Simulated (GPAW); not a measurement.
# Collinear magnetic orders of FePt3 (Isoferroplatinum) with GPAW

Does FePt3 (Isoferroplatinum) prefer parallel or opposed moments, or none?

Program: GPAW 26.7.0. Level of theory: PBE; plane waves with GPAW's PAW setups, scalar-relativistic. Results are calculated unless marked as measured.

Most raw output is cut from this account.

**1. Starting point**

The structure is cubic, space group Pm-3m (No. 221). Conventional cell: a = 3.864 Å, b = 3.864 Å, c = 3.864 Å, α = 90.00°, β = 90.00°, γ = 90.00°. Nearest to Fe lie 12 Pt at 2.73 Å. Nearest to Pt lie 4 Fe at 2.73 Å and 8 Pt at 2.73 Å. Farther neighbours are not listed.

**2. Order 1, typed as ferro +**

The parallel start comes first: it fits the smallest cell, keeps the most symmetry and shows whether parallel moments form.

File order1.py:

```python
import json
import numpy as np
from ase import Atoms
from ase.parallel import paropen, parprint
from gpaw import GPAW

atoms = Atoms(['Fe', 'Pt', 'Pt', 'Pt'],
    cell=[[3.864, 0.0, 0.0],
         [0.0, 3.864, 0.0],
         [0.0, 0.0, 3.864]],
    scaled_positions=[[0.0, 0.0, 0.0],
         [0.0, 0.5, 0.5],
         [0.5, 0.0, 0.5],
         [0.5, 0.5, 0.0]],
    pbc=True,
    magmoms=[2.8, 0.0, 0.0, 0.0])
atoms.calc = GPAW(mode={'name': 'pw', 'ecut': 550},
    xc='PBE',
    kpts={'size': (8, 8, 8), 'gamma': True},
    occupations={'name': 'fermi-dirac', 'width': 0.05},
    convergence={'density': 1e-05, 'energy': 1e-05},
    maxiter=200,
    symmetry={'tolerance': 1e-4},
    txt='order1.txt')
e = atoms.get_potential_energy(force_consistent=True)
res = {'free_energy': e, 'energy_sigma0': atoms.get_potential_energy(), 'fermi_energy': atoms.calc.get_fermi_level()}
res['moments'] = atoms.get_magnetic_moments().tolist()
res['total'] = atoms.get_magnetic_moment()
parprint('site moments (muB):', np.round(res['moments'], 3))
parprint(f"total moment: {res['total']:.3f} muB")
parprint(f'free energy: {e:.6f} eV')
atoms.calc.write('order1.gpw')
with paropen('results.json', 'w') as f:
    json.dump(res, f)
```

The run is started by

```
OMP_NUM_THREADS=1 mpirun -n 4 gpaw python order1.py > order1.log
```

Wall time 41 s (4 MPI ranks of Arm Neoverse V1, shared host); peak memory 0.79 GiB; 2.8 min of CPU time.

Spin moment in the augmentation sphere by atom:

```csv
atom,spin moment in the augmentation sphere (μB)
Fe1,3.15
Pt2,0.35
Pt3,0.35
Pt4,0.35
```

Numbers from this step:

- magnetization: 4.222 μB
- final state: ferromagnetic

After 17 cycles the largest moment stands at 3.15 μB.

**3. Run 2 (antiferro q=(0,1/2,1/2) +-)**

An opposed order shows whether the pairs that it reverses prefer unlike signs.

This order needs a doubled cell of 8 atoms. Its mesh is chosen so that both cells sample the same points.

File order2.py:

```python
import json
import numpy as np
from ase import Atoms
from ase.parallel import paropen, parprint
from gpaw import GPAW

atoms = Atoms(['Fe', 'Fe', 'Pt', 'Pt', 'Pt', 'Pt', 'Pt', 'Pt'],
    cell=[[3.864, 0.0, 0.0],
         [0.0, 7.728, 0.0],
         [0.0, 3.864, 3.864]],
    scaled_positions=[[0.0, 0.0, 0.0],
         [0.0, 0.5, 0.0],
         [0.0, 0.0, 0.5],
         [0.0, 0.5, 0.5],
         [0.5, 0.75, 0.5],
         [0.5, 0.25, 0.5],
         [0.5, 0.25, 0.0],
         [0.5, 0.75, 0.0]],
    pbc=True,
    magmoms=[2.8, -2.8, 0.0, 0.0, 0.0, 0.0, 0.0, 0.0])
atoms.calc = GPAW(mode={'name': 'pw', 'ecut': 550},
    xc='PBE',
    kpts={'size': (8, 4, 8), 'gamma': True},
    occupations={'name': 'fermi-dirac', 'width': 0.05},
    convergence={'density': 1e-05, 'energy': 1e-05},
    maxiter=200,
    symmetry={'tolerance': 1e-4},
    txt='order2.txt')
e = atoms.get_potential_energy(force_consistent=True)
res = {'free_energy': e, 'energy_sigma0': atoms.get_potential_energy(), 'fermi_energy': atoms.calc.get_fermi_level()}
res['moments'] = atoms.get_magnetic_moments().tolist()
res['total'] = atoms.get_magnetic_moment()
parprint('site moments (muB):', np.round(res['moments'], 3))
parprint(f"total moment: {res['total']:.3f} muB")
parprint(f'free energy: {e:.6f} eV')
atoms.calc.write('order2.gpw')
with paropen('results.json', 'w') as f:
    json.dump(res, f)
```

The run is started by

```
OMP_NUM_THREADS=1 mpirun -n 4 gpaw python order2.py > order2.log
```

Elapsed: 6.5 min, on 4 MPI ranks; peak memory 1.7 GiB; 26 min of CPU time.

Spin moment in the augmentation sphere by atom:

```csv
atom,spin moment in the augmentation sphere (μB)
Fe1,3.17
Fe2,-3.17
Pt3,0.00
Pt4,0.00
Pt5,0.00
Pt6,0.00
Pt7,0.00
Pt8,0.00
```

This step gave:

```
magnetization : 0 μB
final state   : antiferromagnetic
```

It lies 92.5 meV a seeded atom under the first start, and its largest moment is 3.17 μB against 3.15 μB.

**4. Run 3 (antiferro q=(0,0,1/2) +-)**

Reversing part of the moments tests the sign of the couplings between them.

This order needs a doubled cell of 8 atoms. Its mesh is chosen so that both cells sample the same points.

order3.py is the script of step 3 with these lines changed:

```diff
@@ -8,12 +8,12 @@
     cell=[[3.864, 0.0, 0.0],
-         [0.0, 7.728, 0.0],
-         [0.0, 3.864, 3.864]],
+         [0.0, 3.864, 0.0],
+         [0.0, 0.0, 7.728]],
     scaled_positions=[[0.0, 0.0, 0.0],
-         [0.0, 0.5, 0.0],
          [0.0, 0.0, 0.5],
-         [0.0, 0.5, 0.5],
-         [0.5, 0.75, 0.5],
-         [0.5, 0.25, 0.5],
-         [0.5, 0.25, 0.0],
-         [0.5, 0.75, 0.0]],
+         [0.0, 0.5, 0.25],
+         [0.0, 0.5, 0.75],
+         [0.5, 0.0, 0.25],
+         [0.5, 0.0, 0.75],
+         [0.5, 0.5, 0.0],
+         [0.5, 0.5, 0.5]],
     pbc=True,
@@ -22,3 +22,3 @@
     xc='PBE',
-    kpts={'size': (8, 4, 8), 'gamma': True},
+    kpts={'size': (8, 8, 4), 'gamma': True},
     occupations={'name': 'fermi-dirac', 'width': 0.05},
@@ -27,3 +27,3 @@
     symmetry={'tolerance': 1e-4},
-    txt='order2.txt')
+    txt='order3.txt')
 e = atoms.get_potential_energy(force_consistent=True)
@@ -35,3 +35,3 @@
 parprint(f'free energy: {e:.6f} eV')
-atoms.calc.write('order2.gpw')
+atoms.calc.write('order3.gpw')
 with paropen('results.json', 'w') as f:
```

The run is started by

```
OMP_NUM_THREADS=1 mpirun -n 4 gpaw python order3.py > order3.log
```

Wall time 3.2 min (4 MPI ranks); peak memory 1.2 GiB; 13 min of CPU time.

Spin moment in the augmentation sphere by atom:

```csv
atom,spin moment in the augmentation sphere (μB)
Fe1,3.20
Fe2,-3.20
Pt3,0.00
Pt4,0.00
Pt5,0.00
Pt6,0.00
Pt7,0.15
Pt8,-0.15
```

This step gave:

```
magnetization : 0 μB
final state   : antiferromagnetic
```

It lies 72.9 meV a seeded atom under the first start, and its largest moment is 3.20 μB against 3.15 μB.

**5. Run 4 (antiferro q=(1/2,1/2,1/2) +-)**

Another pattern of signs weighs the neighbour shells otherwise.

The cell is doubled to 8 atoms to hold this order. Its mesh is chosen so that both cells sample the same points.

File order4.py:

```python
import json
import numpy as np
from ase import Atoms
from ase.parallel import paropen, parprint
from gpaw import GPAW

atoms = Atoms(['Fe', 'Fe', 'Pt', 'Pt', 'Pt', 'Pt', 'Pt', 'Pt'],
    cell=[[7.728, 0.0, 0.0],
         [3.864, 3.864, 0.0],
         [3.864, 0.0, 3.864]],
    scaled_positions=[[0.0, 0.0, 0.0],
         [0.5, 0.0, 0.0],
         [0.5, 0.5, 0.5],
         [0.0, 0.5, 0.5],
         [0.0, 0.0, 0.5],
         [0.5, 0.0, 0.5],
         [0.0, 0.5, 0.0],
         [0.5, 0.5, 0.0]],
    pbc=True,
    magmoms=[2.8, -2.8, 0.0, 0.0, 0.0, 0.0, 0.0, 0.0])
atoms.calc = GPAW(mode={'name': 'pw', 'ecut': 550},
    xc='PBE',
    kpts={'size': (4, 8, 8), 'gamma': True},
    occupations={'name': 'fermi-dirac', 'width': 0.05},
    convergence={'density': 1e-05, 'energy': 1e-05},
    maxiter=200,
    symmetry={'tolerance': 1e-4},
    txt='order4.txt')
e = atoms.get_potential_energy(force_consistent=True)
res = {'free_energy': e, 'energy_sigma0': atoms.get_potential_energy(), 'fermi_energy': atoms.calc.get_fermi_level()}
res['moments'] = atoms.get_magnetic_moments().tolist()
res['total'] = atoms.get_magnetic_moment()
parprint('site moments (muB):', np.round(res['moments'], 3))
parprint(f"total moment: {res['total']:.3f} muB")
parprint(f'free energy: {e:.6f} eV')
atoms.calc.write('order4.gpw')
with paropen('results.json', 'w') as f:
    json.dump(res, f)
```

The run is started by

```
OMP_NUM_THREADS=1 mpirun -n 4 gpaw python order4.py > order4.log
```

Elapsed: 6.8 min, on 4 MPI ranks; peak memory 2 GiB; 27 min of CPU time.

Read from the output:

- magnetization: 0 μB
- final state: antiferromagnetic
- largest moment: 3.252 μB

It lies 15.3 meV a seeded atom over the first start, and its largest moment is 3.25 μB against 3.15 μB.

**6. Start 5: no spin polarisation**

This run holds no moments, which gives a state to set the others against.

File nospin.py:

```python
import json
import numpy as np
from ase import Atoms
from ase.parallel import paropen, parprint
from gpaw import GPAW

atoms = Atoms(['Fe', 'Pt', 'Pt', 'Pt'],
    cell=[[3.864, 0.0, 0.0],
         [0.0, 3.864, 0.0],
         [0.0, 0.0, 3.864]],
    scaled_positions=[[0.0, 0.0, 0.0],
         [0.0, 0.5, 0.5],
         [0.5, 0.0, 0.5],
         [0.5, 0.5, 0.0]],
    pbc=True)
atoms.calc = GPAW(mode={'name': 'pw', 'ecut': 550},
    xc='PBE',
    kpts={'size': (8, 8, 8), 'gamma': True},
    occupations={'name': 'fermi-dirac', 'width': 0.05},
    convergence={'density': 1e-05, 'energy': 1e-05},
    maxiter=200,
    symmetry={'tolerance': 1e-4},
    txt='nospin.txt')
e = atoms.get_potential_energy(force_consistent=True)
res = {'free_energy': e, 'energy_sigma0': atoms.get_potential_energy(), 'fermi_energy': atoms.calc.get_fermi_level()}
parprint(f'free energy: {e:.6f} eV')
atoms.calc.write('nospin.gpw')
with paropen('results.json', 'w') as f:
    json.dump(res, f)
```

The run is started by

```
OMP_NUM_THREADS=1 mpirun -n 4 gpaw python nospin.py > nospin.log
```

Wall time 19 s (4 MPI ranks); peak memory 0.73 GiB; 77 s of CPU time.

Read from the output:

```yaml
final_state: non-magnetic (no spin polarisation)
```

It lies 1023 meV a seeded atom over the first start.

**7. Energies of the orders**

These are free energies at a smearing of 0.05 eV, so its entropy term is in the differences. They are divided by the number of seeded atoms, so that cells of unlike size compare. Wavevectors q in the names are fractions of the reciprocal vectors of the first run's cell.

Orders:

```csv
start,final state,typed order kept,energy over the lowest (meV a seeded atom),largest site moment (μB),net moment (μB a primitive cell),mesh matched,CPU time (s)
ferro +,ferromagnetic,yes,92.53,3.151,4.222,yes,165.4
"antiferro q=(0,1/2,1/2) +-",antiferromagnetic,yes,0,3.173,0,yes,1566
"antiferro q=(0,0,1/2) +-",antiferromagnetic,yes,19.67,3.203,0,yes,776.8
"antiferro q=(1/2,1/2,1/2) +-",antiferromagnetic,yes,107.9,3.252,0,yes,1643
no spin polarisation,non-magnetic,-,1116,0,0,yes,76.98
```

**8. Results**

```yaml
lowest_state_found: antiferromagnetic (typed antiferro q=(0,1/2,1/2) +-)
largest_site_moment: 3.17 μB
next_state: antiferromagnetic, 19.7 meV a seeded atom higher
energy_gained_by_spin_polarisation: 1116 meV a seeded atom
```

What this shows: The lowest state found is antiferromagnetic, reached from the start antiferro q=(0,1/2,1/2) +-, with moments up to 3.17 μB. The next state costs 20 meV a seeded atom. Forming the largest moments gains far more than ordering them, so they should outlast the ordering temperature. Only 5 starts are shown; other collinear patterns, canted and longer-period orders are not.

[Logs and program files are shortened in this print: banners, set-up blocks, solver, clock and traceback lines can be left out without a mark of their own.]

[Logs are printed without paths, hosts, clocks, repeated set-up lines and the standing remarks that a program may print on its own settings, such as how far it seeks lower states.]

[Hosts, paths, dates, database ids (printed as entryN), source tags and the programs' standing remarks are cut or masked in the printed files.]

[Where a cell is said to come from a database of computed structures, the database is the Materials Project.]
